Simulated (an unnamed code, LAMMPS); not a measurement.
# Amorphous Si0.8Ge0.2 (132 atoms) in motion

Aim: follow amorphous Si0.8Ge0.2 (132 atoms) for a short time with forces from DFT, then look at structure and electrons in the last frame.

Calculated with the unnamed code; Kohn-Sham DFT, revPBE, PAW (set soft_2), plane waves.

Most raw output is cut from this account.

### 1. The starting structure

The cell holds 132 atoms: 106 Si and 26 Ge. Cell: a = 14.027 Å, b = 14.027 Å, c = 14.027 Å, α = 90.0°, β = 90.0°, γ = 90.0°. 132 atoms (106 Si, 26 Ge) placed at random at 2.93 g/cm³, melted at 3500 K for 10 ps at fixed volume with the Tersoff potential (Tersoff, Phys. Rev. B 39, 5566 (1989)). Quenched from 3500 K to 500 K at 5 K/ps and fixed volume, annealed at 1000 K for 20 ps, held 5 ps.

Before any run, some limits are plain. The quench rate of 5 K/ps far exceeds what a furnace or splat quench reaches, so expect more defects and frozen-in strain than in a real sample. The network of bonds at the start is that of the classical potential that made the cell. Only the Γ point is sampled, in a cell whose shortest periodic width is 14 Å.

### 2. The classical run that made the cell

A classical potential makes the cell.

This step: classical MD, Tersoff potential (Tersoff, Phys. Rev. B 39, 5566 (1989)) (LAMMPS 22 Jul 2025 - Update 4).

Input file in.lmp:

```
# melt-quench of Si106Ge26
units metal
atom_style atomic
boundary p p p
region box block 0 14.0275 0 14.0275 0 14.0275
create_box 2 box
mass 1 28.0850   # Si
mass 2 72.6300   # Ge
create_atoms 1 random 106 331351 NULL overlap 1.98 maxtry 2000
create_atoms 2 random 26 331358 NULL overlap 1.98 maxtry 2000
pair_style tersoff
pair_coeff * * SiCGe.tersoff Si(D) Ge
neigh_modify delay 0 every 1 check yes
thermo_style custom step time temp pe press density
thermo_modify norm yes
timestep 0.001
thermo 100
min_style cg
minimize 1e-4 1e-4 200 2000
reset_timestep 0
velocity all create 3500 331352 mom yes dist gaussian
fix lim all nve/limit 0.05
fix lan all langevin 3500 3500 0.1 331353 zero yes
thermo 500
run 1000 post no
unfix lim
unfix lan
thermo 1666
fix md all nvt temp 3500 3500 0.1
run 10000 post no
unfix md
thermo 60000
fix md all nvt temp 3500 500 0.1
run 600000 post no
# [... 10 lines left out ...]
fix md all nvt temp 1000 500 0.1
run 10000 post no
unfix md
thermo 2500
fix md all nvt temp 500 500 0.1
run 5000 post no
unfix md
write_dump all custom glass.dump id type xs ys zs modify sort id
```

Run with:

```console
$ lmp -in in.lmp -log none -nocite
```

### 3. Single point at the start

The forces at the start show how far the geometry lies from a minimum of this functional.

Input file input.yaml:

```yaml
crystal:
  lattice:
    - [14.0275, 0.0, 0.0]
    - [0.0, 14.0275, 0.0]
    - [0.0, 0.0, 14.0275]
  atoms:
    - { symbol: Si, position: [0.73982, 0.09326, 0.32059] }
    - { symbol: Si, position: [0.55769, 0.60758, 0.68258] }
    - { symbol: Si, position: [0.91268, 0.93199, 0.50916] }
    - { symbol: Si, position: [0.57451, 0.31889, 0.81171] }
    - { symbol: Si, position: [0.46148, 0.46308, 0.25953] }
    - { symbol: Si, position: [0.59581, 0.32323, 0.09878] }
    - { symbol: Si, position: [0.51221, 0.82685, 0.10867] }
    - { symbol: Si, position: [0.27327, 0.80648, 0.43314] }
    - { symbol: Si, position: [0.79946, 0.14643, 0.9973] }
    - { symbol: Si, position: [0.38564, 0.92574, 0.04578] }
    - { symbol: Si, position: [0.79974, 0.82179, 0.54418] }
    - { symbol: Si, position: [0.66608, 0.91515, 0.48983] }
    - { symbol: Si, position: [0.94355, 0.4514, 0.2821] }
    - { symbol: Si, position: [0.16389, 0.57552, 0.12091] }
    - { symbol: Si, position: [0.4973, 0.49283, 0.42566] }
    - { symbol: Si, position: [0.5491, 0.65136, 0.4065] }
    - { symbol: Si, position: [0.81757, 0.18267, 0.83545] }
    - { symbol: Si, position: [0.90116, 0.68863, 0.83478] }
    - { symbol: Si, position: [0.4922, 0.06165, 0.00415] }
    - { symbol: Si, position: [0.34166, 0.26817, 0.62226] }
    - { symbol: Si, position: [0.20492, 0.85996, 0.28264] }
    - { symbol: Si, position: [0.84065, 0.07486, 0.58282] }
    - { symbol: Si, position: [0.58768, 0.11373, 0.2447] }
    - { symbol: Si, position: [0.71294, 0.63202, 0.71646] }
    - { symbol: Si, position: [0.31668, 0.62491, 0.78066] }
    - { symbol: Si, position: [0.4761, 0.64098, 0.8312] }
    - { symbol: Si, position: [0.65118, 0.02865, 0.80154] }
    - { symbol: Si, position: [0.37834, 0.87253, 0.89239] }
    - { symbol: Si, position: [0.08042, 0.02599, 0.99822] }
    - { symbol: Si, position: [0.03977, 0.27731, 0.70996] }
    - { symbol: Si, position: [0.3372, 0.0639, 0.15065] }
    - { symbol: Si, position: [0.80946, 0.39662, 0.63326] }
    [... 94 atom lines left out ...]
    - { symbol: Ge, position: [0.29066, 0.3397, 0.47582] }
    - { symbol: Ge, position: [0.15399, 0.02462, 0.57113] }
    - { symbol: Ge, position: [0.05864, 0.07816, 0.30855] }
    - { symbol: Ge, position: [0.05769, 0.32771, 0.27671] }
    - { symbol: Ge, position: [0.05905, 0.53851, 0.36922] }
    - { symbol: Ge, position: [0.65416, 0.4013, 0.38058] }
kpoints:
  mp_grid: { grid: [1, 1, 1] }
hamiltonian:
  xc: revpbe
scf:
  occupations: { method: fermi_dirac, width: 0.025 }
output:
  forces: true
  stress: true
```

Run with:

```console
$ dft run input.yaml --threads 8 --pin off --max-ram 15872MiB --backend cpu --events-out ev --progress --plain --runs-dir out
```

Elapsed: 27 s, on 8 threads of Arm Neoverse V2, shared host; peak memory 3.8 GiB; 3.3 min of CPU time.

The run gave:

```
free energy            : -179368.7063 eV
free energy per atom   : -1358.8538 eV/atom
SCF cycles             : 13
pressure               : 1.328 GPa
r.m.s. force component : 0.6174 eV/Å
longest force          : 2.858 eV/Å
Fermi energy           : 6.864 eV
```

The r.m.s. force component of 0.62 eV/Å and the pressure of 1.3 GPa set the starting point.

Neighbours are counted within 2.88 Å (Si-Si), 2.93 Å (Si-Ge), 2.88 Å (Ge-Ge).

Length of the force by element and coordination:

```tsv
element	coordination	atoms	mean length of the force (eV/Å)	spread	least	most
Ge	all	26	1.01	0.345	0.297	1.90
Ge	4	24	1.02	0.320	0.463	1.90
Ge	5	2	0.831	0.535	0.297	1.37
Si	all	106	0.974	0.444	0.103	2.86
Si	4	88	1.02	0.438	0.143	2.86
Si	5	18	0.729	0.387	0.103	1.40
```

### 4. Dynamics at 300 K

A Langevin thermostat couples each atom to a heat bath, at the price of damped dynamics. The time step is 2.0 fs.

Changes to input.yaml since step 3:

```diff
@@ -16 +16,8 @@
   stress: true
+md:
+  timestep: 2.0
+  n_steps: 132
+  ensemble: nvt_langevin
+  temperature: 300
+  initial_velocities: maxwell_boltzmann
+  seed: 3949
```

Run time: 31 min. Hardware: 8 threads; peak memory 4.1 GiB.

The program notes that the SCF threshold is loose for the stress and it switched symmetry off.

The trajectory, sampled:

```tsv
time (fs)	T (K)	potential (meV/atom)
0.0	298	0.0
18.0	365	-12.2
36.0	346	-11.8
52.0	366	-17.4
70.0	331	-16.4
88.0	325	-14.5
106.0	381	-21.1
124.0	315	-18.1
140.0	350	-23.5
158.0	318	-22.7
176.0	316	-25.9
194.0	293	-21.9
212.0	346	-23.2
228.0	302	-21.1
246.0	333	-25.2
264.0	327	-25.2
```

Mean square displacement from the first frame to the last: Si 0.083 Å², Ge 0.11 Å².

Table of mean square displacement by time lag:

```tsv
time lag (fs)	Ge (Å²)	Si (Å²)
2.0	4.4e-5	1.2e-4
6.0	3.9e-4	0.00103
12.0	0.00154	0.00394
18.0	0.00336	0.00825
22.0	0.00489	0.0116
28.0	0.00759	0.0170
34.0	0.0107	0.0222
38.0	0.0129	0.0254
44.0	0.0163	0.0296
50.0	0.0198	0.0331
56.0	0.0233	0.0360
60.0	0.0257	0.0377
66.0	0.0291	0.0400
72.0	0.0325	0.0421
76.0	0.0347	0.0436
82.0	0.0380	0.0461
88.0	0.0412	0.0487
94.0	0.0443	0.0514
98.0	0.0464	0.0533
104.0	0.0496	0.0560
110.0	0.0528	0.0584
114.0	0.0549	0.0599
120.0	0.0582	0.0617
126.0	0.0614	0.0632
132.0	0.0647	0.0645
```

Over the second half of 264 fs the temperature averages 320 K with swings of 15 K r.m.s. From first frame to last Ge has the largest mean square displacement, 0.11 Å² at the end; the farthest move is 0.74 Å. The count of bonds goes from 275 in the first frame to 272 in the last, by one set of cutoffs: 8 pairs passed out of them and 5 came within. The run spans 0.26 ps, too short for its means to be equilibrium values.

### 5. Structure statistics late in the run

The g(r) is a mean over the second half; what follows it is taken at the last frame.

Bonds before and after, by the cutoffs listed below:

```tsv
pair	bonds before	bonds after	mean before (Å)	mean after (Å)	spread before (Å)	spread after (Å)
Si-Si	177	177	2.420	2.408	0.090	0.096
Si-Ge	88	85	2.448	2.451	0.104	0.093
Ge-Ge	10	10	2.541	2.511	0.202	0.044
```

Density 2.93 g/cm³, 20.91 Å³ an atom.

Mean of 15 frames. Pair distribution functions g(r), in bins of 0.1 Å:

```tsv
r (Å)	total	Si-Si	Si-Ge	Ge-Ge
2.15	0.01	0.02	0.00	0.00
2.25	0.92	1.34	0.18	0.00
2.35	4.78	5.84	3.14	0.40
2.45	4.21	3.77	5.17	3.66
2.55	1.24	0.67	2.10	3.55
2.65	0.36	0.21	0.51	1.66
2.75	0.11	0.10	0.10	0.41
2.85	0.09	0.06	0.10	0.38
2.95	0.07	0.07	0.07	0.00
3.05	0.12	0.10	0.17	0.00
3.15	0.17	0.14	0.27	0.00
3.25	0.27	0.22	0.38	0.28
3.35	0.56	0.49	0.55	1.74
3.45	0.79	0.86	0.66	0.69
3.55	1.09	1.20	0.91	0.82
3.65	1.44	1.52	1.37	0.68
3.75	1.88	1.99	1.79	0.95
3.85	1.92	1.98	1.94	0.91
3.95	1.92	1.98	1.88	1.22
4.05	1.64	1.56	1.77	1.77
4.15	1.56	1.44	1.88	1.04
4.25	1.18	1.21	1.17	0.81
4.35	0.94	0.90	1.02	0.83
4.45	0.89	0.83	1.01	0.96
4.55	0.80	0.71	1.00	0.73
4.65	0.71	0.68	0.79	0.54
4.75	0.78	0.67	0.96	1.04
4.85	0.85	0.77	0.94	1.54
4.95	0.83	0.80	0.76	1.79
5.05	0.81	0.87	0.65	1.12
5.15	0.80	0.79	0.80	0.94
5.25	0.71	0.73	0.66	0.73
5.35	0.82	0.83	0.87	0.38
5.45	0.95	1.03	0.85	0.66
5.55	1.02	1.03	0.98	1.18
5.65	1.14	1.13	1.09	1.67
5.75	1.22	1.27	1.03	1.86
5.85	1.22	1.30	1.04	1.41
5.95	1.13	1.22	0.96	1.14
6.05	0.95	0.93	1.02	0.86
6.15	0.93	0.89	1.00	0.96
6.25	0.85	0.80	0.98	0.74
6.35	0.81	0.79	0.90	0.49
6.45	0.83	0.84	0.87	0.55
```

Bonds by pair of elements; cutoffs follow the first minimum of g(r), held within bounds set by covalent radii, and pairs that aren't listed don't count as bonded:

```tsv
pair A-B	cutoff (Å)	bonds	mean length (Å)	spread (Å)	shortest (Å)	B about A	A about B
Si-Si	2.88	177	2.41	0.096	2.24	3.34	3.34
Si-Ge	2.88	85	2.45	0.093	2.29	0.802	3.27
Ge-Ge	3.08	10	2.51	0.044	2.44	0.769	0.769
```

How many atoms have how many bonded neighbours:

```tsv
element	mean	3	4	5	6
Ge	4.04	1	23	2	0
Si	4.14	0	92	13	1
```

Bond angles (no mean is given where the spread exceeds 20°):

```tsv
angle	count	mean (°)	spread (°)
Si-Si-Si	447	107	15.8
Ge-Si-Si	226	109	14.7
Si-Ge-Si	104	109	11.4
Ge-Ge-Si	51	106	18.4
Ge-Si-Ge	24	-	-
```

Bond length by coordination (bonds to H left out):

```tsv
element	coordination	atoms	mean bond length (Å)
Ge	3	1	2.50
Ge	4	23	2.45
Ge	5	2	2.57
Si	4	92	2.4
Si	5	13	2.49
Si	6	1	2.59
```

Rings of the network by King's shortest-path rule, up to 12 atoms, one path for each pair of neighbours; H, halogens, alkali and alkaline-earth atoms are left out, and the last column divides by all other atoms, bonded or not:

```tsv
ring size (atoms)	rings	per network atom
3	6	0.045
4	11	0.083
5	73	0.553
6	107	0.811
7	59	0.447
8	7	0.053
```

For some of the pairs, g(r) has its first main peak near 2.4 Å (Si-Si), 2.4 Å (Si-Ge) and 2.5 Å (Ge-Ge). With the cutoffs above, 88 % of Ge atoms have 4 and 87 % of Si atoms have 4 bonded neighbours. The Si-Si-Si angle averages 107° with a spread of 16°. Rings of 6 atoms are the most common (41 % of those counted); sizes run from 3 to 8.

### 6. Single point at the last frame

The last frame is solved again with fuller output, to read the electronic structure of a thermally displaced geometry.

Input file input.yaml:

```yaml
crystal:
  lattice:
    - [14.0275, 0.0, 0.0]
    - [0.0, 14.0275, 0.0]
    - [0.0, 0.0, 14.0275]
  atoms:
    - { symbol: Si, position: [0.73181, 0.09506, 0.3076] }
    - { symbol: Si, position: [0.55398, 0.6086, 0.66405] }
    - { symbol: Si, position: [0.90765, 0.93075, 0.5351] }
    - { symbol: Si, position: [0.56384, 0.3498, 0.80227] }
    - { symbol: Si, position: [0.47033, 0.43992, 0.2659] }
    - { symbol: Si, position: [0.61421, 0.32385, 0.08265] }
    - { symbol: Si, position: [0.49469, 0.8075, 0.10237] }
    - { symbol: Si, position: [0.24157, 0.8052, 0.45656] }
    - { symbol: Si, position: [0.80931, 0.14531, 0.98323] }
    - { symbol: Si, position: [0.38894, 0.91348, 0.02826] }
    - { symbol: Si, position: [0.78301, 0.82874, 0.55534] }
    - { symbol: Si, position: [0.6529, 0.9132, 0.47272] }
    - { symbol: Si, position: [0.94016, 0.4535, 0.28184] }
    - { symbol: Si, position: [0.1534, 0.59876, 0.12676] }
    - { symbol: Si, position: [0.48303, 0.50474, 0.42722] }
    - { symbol: Si, position: [0.56341, 0.65078, 0.39004] }
    - { symbol: Si, position: [0.82321, 0.18902, 0.81686] }
    - { symbol: Si, position: [0.91912, 0.69272, 0.83647] }
    - { symbol: Si, position: [0.4715, 0.06156, 0.0238] }
    - { symbol: Si, position: [0.34368, 0.26695, 0.62762] }
    - { symbol: Si, position: [0.1954, 0.85776, 0.30163] }
    - { symbol: Si, position: [0.8479, 0.07476, 0.58423] }
    - { symbol: Si, position: [0.56796, 0.11772, 0.25526] }
    - { symbol: Si, position: [0.70312, 0.651, 0.70874] }
    - { symbol: Si, position: [0.30695, 0.63749, 0.7812] }
    - { symbol: Si, position: [0.47791, 0.64387, 0.81118] }
    - { symbol: Si, position: [0.63943, 0.04349, 0.79257] }
    - { symbol: Si, position: [0.35523, 0.86646, 0.87498] }
    - { symbol: Si, position: [0.08745, 0.02702, 0.00655] }
    - { symbol: Si, position: [0.02362, 0.28938, 0.72508] }
    - { symbol: Si, position: [0.31687, 0.02819, 0.14991] }
    - { symbol: Si, position: [0.79817, 0.40432, 0.63138] }
    [... 94 atom lines left out ...]
    - { symbol: Ge, position: [0.30179, 0.35311, 0.48457] }
    - { symbol: Ge, position: [0.1599, 0.02992, 0.57645] }
    - { symbol: Ge, position: [0.04071, 0.07975, 0.33989] }
    - { symbol: Ge, position: [0.05519, 0.32232, 0.2729] }
    - { symbol: Ge, position: [0.05785, 0.54248, 0.36882] }
    - { symbol: Ge, position: [0.6623, 0.38806, 0.364] }
kpoints:
  mp_grid: { grid: [1, 1, 1] }
hamiltonian:
  xc: revpbe
scf:
  occupations: { method: fermi_dirac, width: 0.025 }
output:
  forces: true
  stress: true
  populations: true
  dos:
    method: { smearing: { sigma: 0.08 } }
    de: 0.1
    projected: { site_lists: { Ge: [Ge], Si: [Si] } }
  eigenvalues: true
  write_density: true
  write_potential: true
  volumetric_format: npy
```

Run time: 42 s. Hardware: 8 threads; peak memory 3.9 GiB; 5.3 min of CPU time.

Read from the output:

* free energy: -179372.0292 eV
* free energy per atom: -1358.8790 eV/atom
* SCF cycles: 10
* pressure: 1.503 GPa
* r.m.s. force component: 0.5299 eV/Å
* longest force: 2.194 eV/Å
* Fermi energy: 6.893 eV
* levels partly filled by over 2 per cent: 2
* spilling of the projection: 0.007084

Neighbours are counted within 2.88 Å (Si-Si), 2.88 Å (Si-Ge), 3.08 Å (Ge-Ge), the cutoffs taken from the dynamics.

Length of the force by element and coordination:

```tsv
element	coordination	atoms	mean length of the force (eV/Å)	spread	least	most
Ge	all	26	0.873	0.319	0.297	1.54
Ge	3	1	0.297	0	0.297	0.297
Ge	4	23	0.917	0.303	0.448	1.54
Ge	5	2	0.656	0.174	0.482	0.830
Si	all	106	0.847	0.347	0.204	2.19
Si	4	92	0.863	0.350	0.204	2.19
Si	5	13	0.766	0.304	0.318	1.36
Si	6	1	0.412	0	0.412	0.412
```

Löwdin charges by element and coordination (they lack the spilled electrons, 0.042 e an atom on average):

```tsv
element	coordination	atoms	mean charge (e)	spread	least	most
Ge	all	26	-0.0132	0.0328	-0.096	0.0508
Ge	3	1	-0.0061	0	-0.0061	-0.0061
Ge	4	23	-0.0186	0.0299	-0.096	0.0473
Ge	5	2	0.0449	0.0059	0.039	0.0508
Si	all	106	0.0559	0.0272	-0.0497	0.136
Si	4	92	0.0518	0.0235	-0.0497	0.120
Si	5	13	0.0797	0.0332	0.03	0.136
Si	6	1	0.119	0	0.119	0.119
```

(Part 1 of 2 ends here.)

[Logs are printed without paths, hosts, clocks, repeated set-up lines and the standing remarks that a program may print on its own settings, such as how far it seeks lower states.]

[Hosts, paths, dates, database ids (printed as entryN), source tags and the programs' standing remarks are cut or masked in the printed files.]
